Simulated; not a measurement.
## GaGeTe (layers cut from the bulk crystal): band gap by G0W0 on PBE

Wanted: the gap of GaGeTe (layers cut from the bulk crystal) with a many-body correction, and the time that it takes.

Calculated with an electronic-structure code; PBE, then G0W0 on it, plane waves, PAW.

This is a report of a sequence of runs, with most program output left out.

## 1. Set-up

The cell holds 6 atoms: 2 Te, 2 Ga and 2 Ge. Cell: a = 4.072 Å, b = 4.072 Å, c = 39.700 Å, α = 90.0°, β = 90.0°, γ = 120.0°. It derives from GaGeTe. Vacuum lies along c.

The structure was relaxed with PBE-D3(BJ). The runs that relaxed it are not among those shown. Spin-orbit coupling is left out unless a step names it. The Coulomb interaction is cut off across the vacuum.

## 2. Bands along the symmetry lines

Levels along a band path and on the mesh show where this functional puts the band edges.

This step: DFT, PBE, plane waves, PAW; PAW set soft_1.

File input.yaml:

```yaml
crystal:
  lattice:
    - [4.0721207881, 0.0, 0.0]
    - [-2.0360603941, 3.5265600498, 0.0]
    - [0.0, 0.0, 39.7]
  atoms:
    - { symbol: Te, position: [0.8863649167, 0.7727298333, 0.396238935] }
    - { symbol: Ga, position: [0.21969825, 0.4393965, 0.4283536047] }
    - { symbol: Ge, position: [0.21969825, 0.4393965, 0.4898808998] }
    - { symbol: Ge, position: [0.5530315833, 0.1060631667, 0.5101191002] }
    - { symbol: Ga, position: [0.5530315833, 0.1060631667, 0.5716463953] }
    - { symbol: Te, position: [0.8863649167, 0.7727298333, 0.603761065] }
  periodic: [true, true, false]
kpoints:
  mp_grid: { grid: [6, 6, 1] }
  band_path:
    path:
      - [0, 0, 0]
      - [0.5, 0, 0]
      - [0.3333333333333, 0.3333333333333, 0]
      - [0, 0, 0]
    npoints: 10
hamiltonian:
  xc: pbe
  pseudopotentials: { kind: paw, paw: { folder: soft_1 } }
scf:
  occupations: { method: fermi_dirac, width: 0.02 }
  n_extra_bands: 6
output:
  eigenvalues: true
  write_density: true
  write_potential: true
  elf: true
  volumetric_format: npy
```

On the command line:

```bash
> dft run input.yaml --threads 4 --pin off --max-ram 17510MiB --backend cpu --events-out ev --progress --plain --runs-dir out
```

The job ended after 10 s (4 threads of Arm Neoverse V1, shared host; peak memory 1.2 GiB).

Numbers from this step:

| Property | Result |
| --- | --- |
| filled bands | 43 |
| gap | 0.9083 eV |
| valence top at | k = (0.100, 0.000, 0.000) |
| conduction bottom at | Γ |
| least direct gap | 0.9718 eV |
| cell height | 39.7 Å |
| thickness between outer atoms | 8.239 Å |
| ionisation potential (top face) | 4.998 eV |
| electron affinity (top face) | 4.090 eV |

Over mesh and path the gap is 0.908 eV, from k = (0.100, 0.000, 0.000) to k = Γ. The least direct gap found is 0.972 eV, at k = Γ. On the 6×6×1 mesh alone the same run gives 0.972 eV, so that mesh misses an edge of PBE: 0.972 − 0.908 = +0.064 eV. The program's warnings for this run: xc potential rough in thin density.

Electronic bands along the path, in eV, zero at the top of the highest nominally filled band:

| point | band 40 | band 41 | band 42 | band 43 | band 44 | band 45 | band 46 | band 47 |
| --- | --- | --- | --- | --- | --- | --- | --- | --- |
| Γ | -0.55 | -0.07 | -0.07 | -0.06 | 0.91 | 1.54 | 2.16 | 3.24 |
| halfway | -1.52 | -1.31 | -0.80 | -0.44 | 1.77 | 2.09 | 2.57 | 3.30 |
| M | -2.10 | -1.86 | -1.34 | -1.06 | 1.32 | 1.71 | 1.85 | 2.33 |
| halfway | -2.43 | -2.22 | -1.59 | -1.21 | 1.86 | 2.22 | 3.43 | 3.45 |
| K | -1.98 | -1.98 | -1.89 | -1.58 | 2.14 | 2.14 | 3.39 | 3.75 |
| halfway | -1.96 | -1.73 | -1.45 | -0.40 | 2.31 | 3.00 | 3.20 | 3.48 |
| Γ | -0.55 | -0.07 | -0.07 | -0.06 | 0.91 | 1.54 | 2.16 | 3.24 |

Electrostatic potential energy in the ca plane at fractional y = 0.106, with atoms of Ge and Ga within 0.2 Å of it. With pseudopotentials it is smooth inside the atoms' cores, unlike the true potential.

Values in eV, 6 rows by 16 columns, each cell a mean:
```
 -6  -5  -3  -3  -5  -4  -2  -5  -6  -4  -1   0   0   0   0   0
 -2  -2  -2  -2 -14 -18  -8  -9  -8  -2   0   0   0   0   0   0
 -1  -1  -1  -3 -20 -22 -11   0  -8  -1   0   0   0   0   0   0
 -2  -2  -2  -2 -15 -19  -8  -8  -8  -2   0   0   0   0   0   0
 -5  -5  -3  -3  -5  -5  -2  -5  -6  -3  -1   0   0   0   0   0
 -9  -8  -5  -4  -6  -2  -1  -3  -8  -6  -1   0   0   0   0   0
```
Columns run along c (16.0 Å, from fractional 0.39 to 0.79 of the cell; values clipped at the 3rd and 97th percentile), rows up along a (4.1 Å). Atoms in or near the plane, at fractional coordinates: Ge at (0.51, 0.55), Ga at (0.57, 0.55).

Valence density in the ca plane at fractional y = 0.106, with atoms of Ge and Ga within 0.2 Å of it. It is the smooth field of the valence electrons, not physical close to the nuclei.

Ten steps, logarithmic in the rise over the least value, from '0' (0 e/Å³) to '9' (31 e/Å³), each cell a mean:
```
00000000000000111110000001110000000011110000
00000000000000001000000001111100001111100000
00000000000000000000000001122111112211000000
00000000000000000000000001377421247631000000
00000000000000000000000001599621269941000000
00000000000000000000000001488521258731000000
00000000000000000000000001233211123321000000
00000000000000000000000001111100011111000000
00000000000000111110000001110000000111110000
00000000000000111111000001100000000011110000
00000000000001111111000001100000000011110000
```
Columns run along c (16.0 Å, from fractional 0.26 to 0.66 of the cell), rows up along a (4.1 Å). Atoms in or near the plane, at fractional coordinates: Ge at (0.51, 0.55), Ga at (0.57, 0.55).

## 3. G0W0 on the 6×6×1 mesh

G0W0 replaces the xc potential by a self-energy built once from the orbitals of the start. Levels are corrected in the window of bands that the input names, at points of the mesh.

This step: G0W0 on PBE, plane waves, PAW; PAW set soft_1.

input.yaml, the sections that differ from step 2:

```yaml
kpoints:
  mp_grid: { grid: [6, 6, 1] }
scf:
  occupations: { method: fixed }
  convergence: { dr2_threshold: 1.0e-10 }
gw:
  n_empty_bands: 678
  ecut_chi: 65.0
  qp_bands: [v2, c2]
  qp_kpoints: band_edges
  screening: { model: contour_deformation }
# crystal, hamiltonian: as in step 2
# output: removed
```

The job ended after 12 min (4 threads; peak memory 6.4 GiB).

This step gave:

| Property | Result |
| --- | --- |
| bands summed | 721 |
| plane waves in the screening matrix | 707 |
| q-points in the mesh | 36 |
| G0W0 gap over the corrected points | 1.727 eV |
| k of the valence top | 0, 0, 0 |
| k of the conduction bottom | 0, 0, 0 |
| starting gap on the mesh | 0.9719 eV |
| Z at the valence top | 0.7238 |
| Z at the conduction bottom | 0.7319 |
| least direct G0W0 gap over the corrected points | 1.727 eV |

Over 6 of 7 irreducible mesh points the G0W0 gap is 1.727 eV, direct, at k = Γ. The PBE gap of this run on the mesh is 0.972 eV. Other states bound it: the two that bound the G0W0 gap lie 0.977 eV apart in PBE, so state for state the correction is 1.727 − 0.977 = +0.750 eV, while gap against gap it is 1.727 − 0.972 = +0.755 eV.

Labels follow the order of the start: v1 is the top filled band, c1 the lowest empty one; levels that stay degenerate share a row, the window can cut a multiplet, doubted levels are not marked in this list, bands outside the window were not corrected, and the list may be a part of the corrected levels. The levels before and after the correction (eV, zero at the valence-band top of each column):

|  | conduction bottom | valence top |
| --- | --- | --- |
| Kohn-Sham | 0.97 | 0.00 |
| G0W0 | 1.73 | 0.00 |

```csv
,level,occupation,energy (eV)
Kohn-Sham,Γ v2,2,-0.005
Kohn-Sham,Γ v1,2,0.000
Kohn-Sham,Γ c1,0,0.972
Kohn-Sham,Γ c2,0,1.599
G0W0,Γ v2,2,0.000
G0W0,Γ v1,2,-0.004
G0W0,Γ c1,0,1.727
G0W0,Γ c2,0,2.376
```

The parts of the quasiparticle energy for the two states that bound the G0W0 gap, in eV on the run's own scale (QP = start + Σx + Σc − Vxc, with Σc at the quasiparticle energy):

```csv
edge,k,band,start,Σx,Σc,Vxc,Z,QP
valence top,Γ,42,−5.067,−15.383,0.963,−14.092,0.724,−5.395
conduction bottom,Γ,44,−4.090,−10.660,−3.013,−14.094,0.732,−3.669
```

## 4. Spin-orbit coupling

This run has two-component orbitals with spin-orbit coupling.

This step: DFT, PBE with spin-orbit coupling, plane waves, PAW; PAW set soft_1.

Edit input.yaml of step 3 so:

```diff
@@ -15,13 +15,23 @@
   mp_grid: { grid: [6, 6, 1] }
+  band_path:
+    path:
+      - [0, 0, 0]
+      - [0.5, 0, 0]
+      - [0.3333333333333, 0.3333333333333, 0]
+      - [0, 0, 0]
+    npoints: 10
 hamiltonian:
   xc: pbe
-  pseudopotentials: { kind: paw, paw: { folder: soft_1 } }
+  pseudopotentials: { kind: paw_fr, paw: { folder: soft_1 } }
 scf:
-  occupations: { method: fixed }
-  convergence: { dr2_threshold: 1.0e-10 }
-gw:
-  n_empty_bands: 678
-  ecut_chi: 65.0
-  qp_bands: [v2, c2]
-  qp_kpoints: band_edges
-  screening: { model: contour_deformation }
+  occupations: { method: fermi_dirac, width: 0.02 }
+  n_extra_bands: 12
+magnetization:
+  noncollinear: true
+  spin_orbit: true
+output:
+  eigenvalues: true
+  write_density: true
+  write_potential: true
+  elf: true
+  volumetric_format: npy
```

Elapsed: 2.8 min, on 4 threads; peak memory 3.9 GiB.

This step gave:

```
filled bands                    : 86
gap                             : 0.8095 eV
valence top at                  : k = (0.050, 0.000, 0.000)
conduction bottom at            : Γ
least direct gap                : 0.8229 eV
cell height                     : 39.7 Å
thickness between outer atoms   : 8.239 Å
ionisation potential (top face) : 4.887 eV
electron affinity (top face)    : 4.077 eV
```

Over mesh and path the gap is 0.810 eV, from k = (0.050, 0.000, 0.000) to k = Γ. The least direct gap found is 0.823 eV, at k = Γ. On the 6×6×1 mesh alone the same run gives 0.823 eV, so that mesh misses an edge of PBE+SOC: 0.823 − 0.810 = +0.013 eV. PBE+SOC against PBE: 0.810 − 0.908 = −0.098 eV. Mesh, set of files and cutoff are the same, but the valence top lies at another k point, so this need not be the shift of one pair of states. The program's warnings for this run: xc potential rough in thin density.

## 5. Side by side

Each gap is the least one over the points named; times are wall times on shared hosts, not benchmarks. A G0W0 time includes the run's own self-consistent start. Rows marked * are further runs, not shown as steps, whose inputs differ from the G0W0 step on the same start in the columns given; solver thresholds can differ too. Rows marked ? have an edge level that the program doubts.

```
     level   mesh       files, cutoff  bands summed, screening                          points  gap (eV)            valence top  conduction bottom  least direct gap (eV)     time
       PBE  6×6×1  soft_1 PAW, 420 eV                        -                   mesh and path     0.908  (0.100, 0.000, 0.000)                  Γ                  0.972     10 s
   PBE+SOC  6×6×1  soft_1 PAW, 420 eV                        -                   mesh and path     0.810  (0.050, 0.000, 0.000)                  Γ                  0.823  2.8 min
G0W0@PBE*?  6×6×1  soft_1 PAW, 420 eV             154, 19.5 eV  6 of 7 irreducible mesh points     1.749                      Γ                  Γ                  1.749     73 s
 G0W0@PBE*  6×6×1  soft_1 PAW, 420 eV               358, 39 eV  6 of 7 irreducible mesh points     1.670                      Γ                  Γ                  1.670  3.2 min
  G0W0@PBE  6×6×1  soft_1 PAW, 420 eV               721, 65 eV  6 of 7 irreducible mesh points     1.727                      Γ                  Γ                  1.727   12 min
 G0W0@PBE*  3×3×1  soft_1 PAW, 420 eV               358, 39 eV  2 of 3 irreducible mesh points     1.376                      Γ                  Γ                  1.376     41 s
```

## 6. What came out

```yaml
pbe_gap_over_mesh_and_path: 0.908 eV, from k = (0.100, 0.000, 0.000) to k = Γ
g0w0_pbe_gap_over_6_of_7_irreducible_mesh_points: 1.727 eV, direct, at k = Γ
pbe_soc_gap_over_mesh_and_path: 0.810 eV
gw_settings: 6×6×1 mesh, 678 empty bands, screening to 65 eV, PAW set soft_1 files
known_limits: finite bands, screening cutoff and k mesh; no spin-orbit coupling in G0W0; d shells not analysed; screening cutoff under 40 eV in some runs
```

Over 6 of 7 irreducible mesh points the G0W0 gap is 1.727 eV, direct, at k = Γ. The PBE gap of this run on the mesh is 0.972 eV. Other states bound it: the two that bound the G0W0 gap lie 0.977 eV apart in PBE, so state for state the correction is 1.727 − 0.977 = +0.750 eV, while gap against gap it is 1.727 − 0.972 = +0.755 eV. The valence state moves by −5.395 − (−5.067) = −0.328 eV and the conduction state by −3.669 − (−4.090) = +0.421 eV, on the run's own scale; how far single levels stand from their limit in bands is not shown. Over mesh and path, PBE puts the valence top at k = (0.100, 0.000, 0.000), where no G0W0 correction was computed. The G0W0 gap over the whole zone is therefore not known from this run; at its settings it can only be equal to or under the 1.727 eV found, and no correction is carried over from another point. For the start itself the gap is 0.908 eV over mesh and path and 0.972 eV on the mesh of the G0W0 run. From 154 bands and 19.5 eV to 721 bands and 65 eV the gap moves by 1.727 − 1.749 = −0.022 eV (rung by rung 1.749, 1.670, 1.727 eV); bands and screening cutoff rise together, so their parts are not told apart. An edge row is in doubt in the run with 154 bands, so no limit is drawn and it is not known. With the 3×3×1 mesh in place of the 6×6×1 mesh and all else as in the G0W0@PBE row with 358 bands, the gap differs by 1.376 − 1.670 = −0.294 eV, and that of the start by 0.953 − 0.972 = −0.019 eV. PBE+SOC against PBE: 0.810 − 0.908 = −0.098 eV. Mesh, set of files and cutoff are the same, but the valence top lies at another k point, so this need not be the shift of one pair of states. What spin-orbit coupling does to the G0W0 levels was not computed, so no sum with the G0W0 gap is formed. The G0W0 runs are scalar-relativistic. One-shot GW is known to converge slowly in bands for compounds with shallow d shells. The cell holds Ga; the filling of the d shell and its place against the gap were not analysed here. G0W0 is shown with one set of atomic data (soft_1 PAW), so the error from the files is not known here. A screening cutoff under 40 eV is crude: G0W0@PBE with 154 bands at 19.5 eV and G0W0@PBE with 358 bands at 39 eV. Failed or unusable runs on PBE in this series, left out of the table: G0W0@PBE (6×6×1 mesh, soft_1 PAW files, 420 eV, 1246 empty bands) reached its time limit after 25 min.

[Paths, hosts, dates, memory and timing lines, banners, echoed tables and standing remarks are left out of the program output.]

[Logs are printed without paths, hosts, clocks, repeated set-up lines and the standing remarks that a program may print on its own settings, such as how far it seeks lower states.]

[Runs of the session that timed out or met a known fault of the program may be left out.]

[Cells called generated may have been cut or substituted from an entry of the Crystallography Open Database or the Materials Project.]

[Hosts, paths, dates, database ids (printed as entryN), source tags and the programs' standing remarks are cut or masked in the printed files.]
